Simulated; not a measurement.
# Charge state 0 of H_i (bond centre, by F) in LiF (Fm-3m), part 2 of 3

Wanted: the geometry of H_i (bond centre, by F) at charge 0 in LiF (Fm-3m), and the states that it brings. We take a cell of 54 host atoms with 1 H put in.

Plane-wave PAW DFT, PBEsol and HSE06; relaxation and single points of a defect supercell.

So far: The starting structure; Relaxing the atoms, PBEsol.

**3. Relaxing the atoms, HSE06**

Level of this step: plane-wave PAW DFT, HSE06; relaxation of all atoms of a supercell; PAW set soft_1.

A change of functional changes the forces, most of all where a carrier localises, so the structure is relaxed again under HSE06.

The sampling is now the zone centre alone.

Input file q0_M1.hrelax/input.yaml:

```yaml
crystal:
  checkpoint: "../q0_M1.relax.run"
  host: checkpoint
basis:
  ecutwfc: 420
  xc_grid: 2
hamiltonian:
  xc: hse06
  pseudopotentials: { kind: paw, paw: { folder: soft_1 } }
kpoints:
  mp_grid: { grid: [1, 1, 1] }
magnetization:
  spin_polarized: true
  initial_magnetization: 1
  spin_locking: { lock_magnetization: hard }
scf:
  occupations: { method: fixed }
  max_iter: 100
output:
  forces: true
  charged_corrections:
    epsilon: 2.09
    static_epsilon: 9.46
    defect_position: [0.416667, 0.583333, 0.583333]
relax:
  f_tol: 0.03
  max_steps: 40
  escape_saddle: false
checkpoint:
  read: "../q0_M1.relax.run"
  write: "../q0_M1.hrelax.run"
  compress: false
  write_wavefunctions: true
  write_every: 100000
```

Command:

```
dft run input.yaml --threads 4 --pin off --max-ram 14131MiB --backend cpu --events-out ev --progress --plain --runs-dir out
```

Numbers of over 12 decimals in the logs are rounded to 6 here.

The program printed:

```text
[...]
Warning: checkpoint.read: hamiltonian.xc differs: saved pbesol, current hse06; the SCF iterates under this deck's functional from the saved state
crystal.checkpoint: the structure is that of <dir>, a `relax` run, at its step 13: its result, under pbesol at a charge of 0 e; 55 atoms read, 0 with a starting moment; this deck's functional is hse06; crystal.structure_sha256 for this input is
exact exchange: scf.exx.singularity resolves to wigner_seitz, which cuts the screened interaction at the faces of the exchange supercell's Wigner-Seitz cell, so that each pair interacts once, at the shortest of its separations (the periodic images that this [...]
[...]
davidson cushion auto → on  (no smearing: the cushion is to keep the highest requested band from converging to the state above it; pin scf.eigensolver.cushion to override)
Crystal: 55 atoms, lattice volume = 434.138 Å³
Basis set: ecut = 420 eV, 8441 PW (Γ), exchange–correlation on 120×120×120 points (8 copies of the dense FFT grid, shifted against one another)
Bands: 191, of which v1, the nominal top of the filled ones, is band 136 counted from 1 (135 counted from 0)
Symmetry: 1 space group operations
[...]
k-points: 1
[...]
Starting moments: Σ|m| = 1 μB on 55 of 55 sites; this step starts from the density that it was given
[...]
iter 1 solved again at ethr=2.24e-4 eV; its pass at ethr=1.00e-1 eV (dr2=6.07e-1 eV) is discarded
[...]
SCF iter   8: F=-27448.032734 eV  HF=-27448.032734 eV  |F-HF|=1.73e-8  |Δ(HF+E_count)|=   8.62e-8  Δρ=2.44e-6 (↑2.13e-6 ↓2.44e-6)  dr2=3.45e-8  dr2_m=7.86e-9  M=1.000 μB ∫|m|=1.048 μB  ethr=4.22e-11  ⟨swp⟩=4.5  Hψ=1193  notcnv=0
SCF 1 converged in 8 iterations: F = -27448.032734 eV  dr2 = 3.45e-8
[...]
Exchange kernel: α = 0.2500, screened, ω = 0.2079 Å⁻¹, Wigner–Seitz truncation, v(0) = 756.1773 eV·Å³, q-mesh 1×1×1, nearest image of the exchange supercell L = 8.50 Å, pair-density grid 36×36×36, without the augmentation charges, whose exchange is taken in [...]
Frozen-core exchange: fock
[...]
SCF iter   7: F=-27446.763625 eV  HF=-27446.763625 eV  |F-HF|=4.26e-7  |Δ(HF+E_count)|=   2.57e-6  Δρ=9.49e-6 (↑9.31e-6 ↓9.49e-6)  dr2=2.78e-7  dr2_m=2.35e-7  M=1.000 μB ∫|m|=1.065 μB  ethr=1.58e-8  ⟨swp⟩=5.0  Hψ=1133  notcnv=0
SCF 2 stopped early in 7 iterations: F = -27446.763625 eV  dr2 = 2.78e-7
  Residual-converged pass: ⟨swp⟩=3.0  Hψ=797  notcnv=0  max |occ|·‖R‖ = 6.3e-6 eV (tolerance 6.7e-6 eV)  dr2=2.73e-7  dr2_m=2.35e-7  dr2_onsite=3.86e-8  max |Δocc| = 0.0e0
hybrid outer 1: dexx = +6.830e-2 eV, tail = 1.17e-4 eV
SCF iter   1: F=—  HF=-27446.765386 eV  |F-HF|=—  |Δ(HF+E_count)|=         —  Δρ=2.13e-5 (↑2.07e-5 ↓2.13e-5)  dr2=3.12e-6  dr2_m=2.61e-8  M=1.000 μB ∫|m|=1.065 μB  β_m=0.30  ethr=2.17e-7  ⟨swp⟩=3.0  Hψ=995  notcnv=0
[...]
SCF iter   4: F=-27446.765387 eV  HF=-27446.765387 eV  |F-HF|=8.28e-9  |Δ(HF+E_count)|=   1.80e-7  Δρ=1.85e-6 (↑1.80e-6 ↓1.85e-6)  dr2=7.80e-9  dr2_m=1.20e-9  M=1.000 μB ∫|m|=1.065 μB  ethr=1.63e-10  ⟨swp⟩=3.0  Hψ=941  notcnv=0
SCF 3 converged in 4 iterations: F = -27446.765387 eV  dr2 = 7.80e-9
[...]
hybrid outer 2: dexx = +1.052e-6 eV, tail = 4.68e-8 eV, Δε = 5.31e-4 eV (about 1.14e-5 eV left of the loop's levels), ΔF = 1.07e-3 eV/Å (tail 1.84e-4)
this state was not tested for a lower state beside it, because the functional holds exact exchange (a hybrid, or Hartree-Fock), whose exchange loop this test does not read (fock_operator); [...]
relax step   1: F+E_penalty+E_count = -27446.76538742 eV  Δ(F+E_penalty+E_count) = +0.000e0 eV  max|allowed force component| = 3.061e-2 eV/Å  Δτ_max = 0.0000 Å  (19 SCF iters, accepted)
[...]
SCF iter   5: F=-27446.766129 eV  HF=-27446.766129 eV  |F-HF|=1.35e-7  |Δ(HF+E_count)|=   5.52e-7  Δρ=4.50e-6 (↑4.19e-6 ↓4.50e-6)  dr2=8.29e-8  dr2_m=2.80e-8  M=1.000 μB ∫|m|=1.065 μB  ethr=4.40e-10  ⟨swp⟩=5.0  Hψ=984  notcnv=0
SCF 4 converged in 5 iterations: F = -27446.766129 eV  dr2 = 8.29e-8
[...]
hybrid outer 1: dexx = +1.440e-3 eV, tail = 1.93e-6 eV
SCF iter   1: F=—  HF=-27446.766087 eV  |F-HF|=—  |Δ(HF+E_count)|=         —  Δρ=5.18e-6 (↑4.92e-6 ↓5.18e-6)  dr2=3.06e-7  dr2_m=2.73e-8  M=1.000 μB ∫|m|=1.065 μB  β_m=0.30  ethr=3.56e-9  ⟨swp⟩=3.0  Hψ=986  notcnv=0
[...]
SCF iter   3: F=-27446.766087 eV  HF=-27446.766087 eV  |F-HF|=7.71e-10  |Δ(HF+E_count)|=   4.45e-8  Δρ=9.25e-7 (↑9.25e-7 ↓7.48e-7)  dr2=6.14e-9  dr2_m=1.29e-9  M=1.000 μB ∫|m|=1.065 μB  ethr=4.48e-11  ⟨swp⟩=4.5  Hψ=1146  notcnv=0
SCF 5 converged in 3 iterations: F = -27446.766087 eV  dr2 = 6.14e-9
[...]
relax step   2: F+E_penalty+E_count = -27446.76608672 eV  Δ(F+E_penalty+E_count) = -6.993e-4 eV  max|allowed force component| = 2.108e-2 eV/Å  Δτ_max = 0.0027 Å  (8 SCF iters, accepted)
hybrid SCF converged: 2 outer / 8 inner (+0 warm-up), last move |dexx| = 4.21e-8 eV, tail = 1.56e-8 eV
Magnetization: 1.0000 μB (136.0000 up, 135.0000 down)
Absolute magnetization: 1.0646 μB (∫|ρ↑−ρ↓|, with the PAW one-centre terms)
[...]
Per-site moments (μB) at R_I (Å): [(3.864063243781054e-7, 0.825187), (-1.5232601271027497e-6, 0.822940), (4.573174144627478e-7, 0.825098), [... 52 left out ...]
Free energy (F): -27446.766087 eV
[...]
Internal energy: -27446.766087 eV  (E = F + TS)
E sigma→0 (E₀):  -27446.766087 eV
Fermi energy:    3.251905 (↑ 3.251905, ↓ -0.500874) eV
[...]
--- Forces (eV/Å), atoms counted from 1 ---
  atom   1  Li     0.00113467     0.00008726     0.00010510
  atom   2  F     -0.00222203    -0.00020838    -0.00016349
  [... 9 atoms left out ...]
  atom  12  F      0.00359532    -0.00428712     0.01382225
  [... 3 atoms left out ...]
  atom  16  F      0.00321838     0.01337201    -0.00435059
  [... 11 atoms left out ...]
  atom  28  F     -0.00758222    -0.01046767    -0.01037510
  atom  29  Li    -0.00591480    -0.00747849     0.01323036
  [... 3 atoms left out ...]
  atom  33  Li    -0.00552803     0.01275885    -0.00774471
  atom  34  F      0.01458389    -0.01829594     0.01361800
  atom  35  Li     0.01624304    -0.01856776    -0.01854630
  [... 11 atoms left out ...]
  atom  47  Li    -0.01986629     0.01684336    -0.01819663
  [... 3 atoms left out ...]
  atom  51  Li    -0.01980710    -0.01808166     0.01704214
  [... 3 atoms left out ...]
  atom  55  H     -0.00121791    -0.00291074    -0.00409843
  max |Σ_I F_I| component: 2.81e-4 eV/Å
--- Band table (eV) ---
[...]
guard bands above this table: 18 of the run's 191 bands. The solve was not asked for them (output.publish_guard_bands: true or output.eigenvalues: true publishes all)
--- Relaxed structure (2 steps of the walk, 2 accepted, 0 SCFs on fresh bases) ---
  F+E_penalty+E_count = -27446.76608672 eV   max|allowed force component| = 2.108e-2 eV/Å
  atoms:
    - { symbol: Li, position: [-0.002142, -0.000373, 0.000126] }
    - { symbol: F, position: [0.164333, 0.166175, 0.166698] }
    [... 9 atoms left out ...]
    - { symbol: F, position: [0.163695, 0.499970, 0.833745] }
    [... 3 atoms left out ...]
    - { symbol: F, position: [0.163721, 0.833217, 0.500497] }
    [... 11 atoms left out ...]
    - { symbol: F, position: [0.489819, 0.491680, 0.492226] }
    - { symbol: Li, position: [0.330352, 0.332096, 0.665449] }
    [... 3 atoms left out ...]
    - { symbol: Li, position: [0.330383, 0.664916, 0.332626] }
    - { symbol: F, position: [0.490139, 0.856464, 0.492333] }
    - { symbol: Li, position: [0.316107, 0.671257, 0.671806] }
    [... 11 atoms left out ...]
    - { symbol: Li, position: [0.669556, 0.317754, 0.671954] }
    [... 3 atoms left out ...]
    - { symbol: Li, position: [0.669604, 0.671459, 0.318221] }
    [... 3 atoms left out ...]
    - { symbol: H, position: [0.581387, 0.582820, 0.583230] }
```

Wall time 82 s (4 threads of Arm Neoverse V2, shared host); peak memory 1.2 GiB; 5.2 min of CPU time.

Hardly anything moved in the relaxation; the energy changed by under 0.2 meV an atom.

The largest force component ends at 0.0211 eV/Å, within the tolerance of 0.03 eV/Å. The energy fell by 0.00 eV.

Neighbours of H55 at the end:

```
atom  distance (Å)
Li51         1.839
Li47         1.839
Li53         1.840
Li35         1.841
 F46         1.898
 F34         1.899
 F28         1.899
 F30         1.900
```

**4. Levels and charges at this geometry**

This run also reports how far each state near the gap is spread, and the spin density at the nuclei.

Input file q0_M1.hyb/input.yaml:

```yaml
crystal:
  checkpoint: "../q0_M1.hrelax.run"
  host: checkpoint
basis:
  ecutwfc: 420
  xc_grid: 2
hamiltonian:
  xc: hse06
  pseudopotentials: { kind: paw, paw: { folder: soft_1 } }
kpoints:
  mp_grid: { grid: [1, 1, 1] }
magnetization:
  spin_polarized: true
  initial_magnetization: 1
  spin_locking: { lock_magnetization: hard }
scf:
  occupations: { method: fixed }
  max_iter: 100
output:
  forces: true
  charged_corrections:
    epsilon: 2.09
    static_epsilon: 9.46
    defect_position: [0.416667, 0.583333, 0.583333]
  eigenvalues: true
  eigenstates: { localisation: true }
  populations: true
  efg: {}
  write_density: true
  write_potential: true
  volumetric_format: npy
checkpoint:
  read: "../q0_M1.hrelax.run"
  write: "../q0_M1.hyb.run"
  compress: false
  write_wavefunctions: false
  write_every: 100000
```

The program printed:

```text
[...]
Crystal: 55 atoms, lattice volume = 434.138 Å³
Basis set: ecut = 420 eV, 8441 PW (Γ), exchange–correlation on 120×120×120 points (8 copies of the dense FFT grid, shifted against one another)
Bands: 191, of which v1, the nominal top of the filled ones, is band 136 counted from 1 (135 counted from 0)
Symmetry: 1 space group operations
[...]
k-points: 1
[...]
Stability of the state it starts from, as read at its close in the collinear treatment: not read, because the functional holds exact exchange (a hybrid, or Hartree-Fock), whose exchange loop this test does not read (fock_operator); its run was given moments
[...]
Frozen-core exchange: fock
[...]
atom  51  Li V_zz =    +0.019544   η = 0.0157   by run symmetry: allowed
[...]
atom  55  H  V_zz =    +0.002377   η = 0.9578   by run symmetry: allowed
[...]
--- Band table (eV) ---
[...]
--- Löwdin populations: 55 sites ---
  site symbol       q [e]    m [muB]
     0     Li      2.2078     0.0003
     1      F      7.7423     0.0000
  [... 9 atoms left out ...]
    11      F      7.7424     0.0001
  [... 3 atoms left out ...]
    15      F      7.7424     0.0001
  [... 11 atoms left out ...]
    27      F      7.7207     0.0514
    28     Li      2.2091     0.0006
  [... 3 atoms left out ...]
    32     Li      2.2091     0.0006
    33      F      7.7206     0.0514
    34     Li      2.2093     0.0084
  [... 11 atoms left out ...]
    46     Li      2.2092     0.0084
  [... 3 atoms left out ...]
    50     Li      2.2092     0.0084
  [... 3 atoms left out ...]
    54      H      1.0838     0.7472
  spilling = 0.004852 (of n_electrons = 271.000000)
[key lines of the parts left out:]
Magnetization: 1.0000 μB (136.0000 up, 135.0000 down)
Free energy (F): -27446.766087 eV
Fermi energy:    3.251937 (↑ 3.251937, ↓ -0.500861) eV
```

Elapsed: 47 s, on 4 threads; peak memory 1.2 GiB; 2.9 min of CPU time.

From eigenstates.tsv, first k-point; energies on the run's zero. The participation number counts the atoms that a state is spread over, of 55; bands count from 0.

```
spin  band  energy (eV)  occupation  participation  largest share on  share
down   129       -0.702        1.00           19.3               F54   0.11
down   130       -0.702        1.00           18.7               F54   0.11
down   131       -0.702        1.00           21.0               F54   0.11
down   132       -0.504        1.00           12.4               F30   0.16
down   133       -0.503        1.00           14.0               F46   0.14
down   134       -0.501        1.00           11.8               F28   0.19
down   135        7.860        0.00            3.2               H55   0.54
down   136       11.207        0.00           50.3               Li1   0.03
down   137       12.503        0.00           39.4               F48   0.04
down   138       12.504        0.00           35.9               F36   0.05
down   139       12.504        0.00           40.9               F28   0.04
  up   130       -0.732        1.00           16.1               F26   0.13
  up   131       -0.731        1.00           16.3               F10   0.14
  up   132       -0.582        1.00           25.0               F20   0.07
  up   133       -0.582        1.00           25.2                F4   0.07
  up   134       -0.581        1.00           24.4               F10   0.08
  up   135        3.252        1.00            3.4               H55   0.51
  up   136       11.154        0.00           51.1               Li1   0.03
  up   137       12.470        0.00           38.5               F48   0.05
  up   138       12.470        0.00           35.8               F40   0.05
  up   139       12.471        0.00           39.2               F50   0.04
  up   140       12.632        0.00           40.2               F54   0.07
```

Under HSE06 at the zone centre alone, the highest filled state is spin up, spread over 3 of 55 atoms, and the lowest empty one, 4.61 eV above it, is spin down, spread over 3 of 55 atoms.

Löwdin populations of the atoms near the centre, and their excess over far atoms of the same element, which can also hold differences between inequivalent host sites (the log counts sites from 0):

```
atom  distance from the centre (Å)  electrons  excess
Li35                          1.07      2.209   0.001
 F28                          1.11      7.721  -0.022
 H55                          1.40      1.084       -
 F16                          2.25      7.742   0.000
 F12                          2.26      7.742   0.000
Li33                          2.27      2.209   0.001
Li29                          2.27      2.209   0.001
Li51                          2.31      2.209   0.001
```

The largest moments in the atoms' spheres: H55 0.57, F46 0.06, F28 0.06, F34 0.06, F30 0.06, Li51 0.01 μB.

Contact couplings A = (2/3) μ0 ge μB gN μN ρs / (2S h), for each element's most abundant magnetic isotope:

```
atom  isotope  distance from the centre (Å)  contact spin density (e/Å³)  A (MHz)
 H55       1H                          1.40                         2.19   1449.8
 F46      19F                          3.15                         1.04    649.0
 F28      19F                          1.11                         1.04    646.8
 F34      19F                          2.36                         1.04    646.3
 F30      19F                          2.36                         1.03    645.2
 F10      19F                          3.02                       0.0273     17.0
 F22      19F                          3.62                       0.0271     16.9
 F26      19F                          3.62                       0.0271     16.9
  F4      19F                          4.12                       0.0270     16.9
  F8      19F                          4.13                       0.0270     16.9
```

Spin density in the ac plane at fractional y = 0.583, through the centre, with atoms of H within 0.45 Å of it.

Ten even steps from '_' (0.0 e/Å³) to '@' (1.1 e/Å³), each cell a mean:
```
________________________________________________
________________________________________________
________________________________________________
________________________________________________
________________________________________________
________________________________________________
________________________________________________
________________________....____________________
________________________::==--..________________
________________________::##@@--________________
__________________________--##==..______________
____________________________::::..______________
________________________________________________
________________________________________________
________________________________________________
________________________________________________
________________________________________________
________________________________________________
________________________________________________
________________________________________________
________________________________________________
________________________________________________
________________________________________________
________________________________________________
```
Columns run along a (8.5 Å), rows up along c (8.5 Å). Atoms in or near the plane, at fractional coordinates: H at (0.58, 0.58).

Valence density in the ac plane at fractional y = 0.583, through the centre, with atoms of H within 0.45 Å of it. It is the smooth field of the valence electrons, not physical close to the nuclei.

Ten even steps from '0' (0.0 e/Å³) to '9' (2.2 e/Å³), each cell a mean:
```
000000000000000000000000
000000000110000000000000
012200000232100001220000
025630000256300002563000
015962000136410001596200
002552000012210000255200
100121000000100000012100
110000000000010000000000
000000000000121000000000
000000000000145100000000
012200000111024210110000
025730000243101101243100
015962000256310000266200
002552000035410000135310
100121001001210000012210
110000001100000000000000
000000000000000000000000
000000000000000000000000
012200000122000001220000
025630000266300002573000
015962000159620001596200
002552000025520000255200
100121001001210010012100
110000001100000011000000
```
Columns run along a (8.5 Å), rows up along c (8.5 Å). Atoms in or near the plane, at fractional coordinates: H at (0.58, 0.58).

(Part 2 of 3 ends here.)

[Logs are printed without paths, hosts, clocks, repeated set-up lines and the standing remarks that a program may print on its own settings, such as how far it seeks lower states.]

[Hosts, paths, dates, database ids (printed as entryN), source tags and the programs' standing remarks are cut or masked in the printed files.]

[A defect's name tells the site on which it was built; relaxed atoms can leave that site.]

[For some hosts the program warned that the k-mesh of the response run may be too coarse for force constants and the static dielectric constant; such warnings are not shown here.]
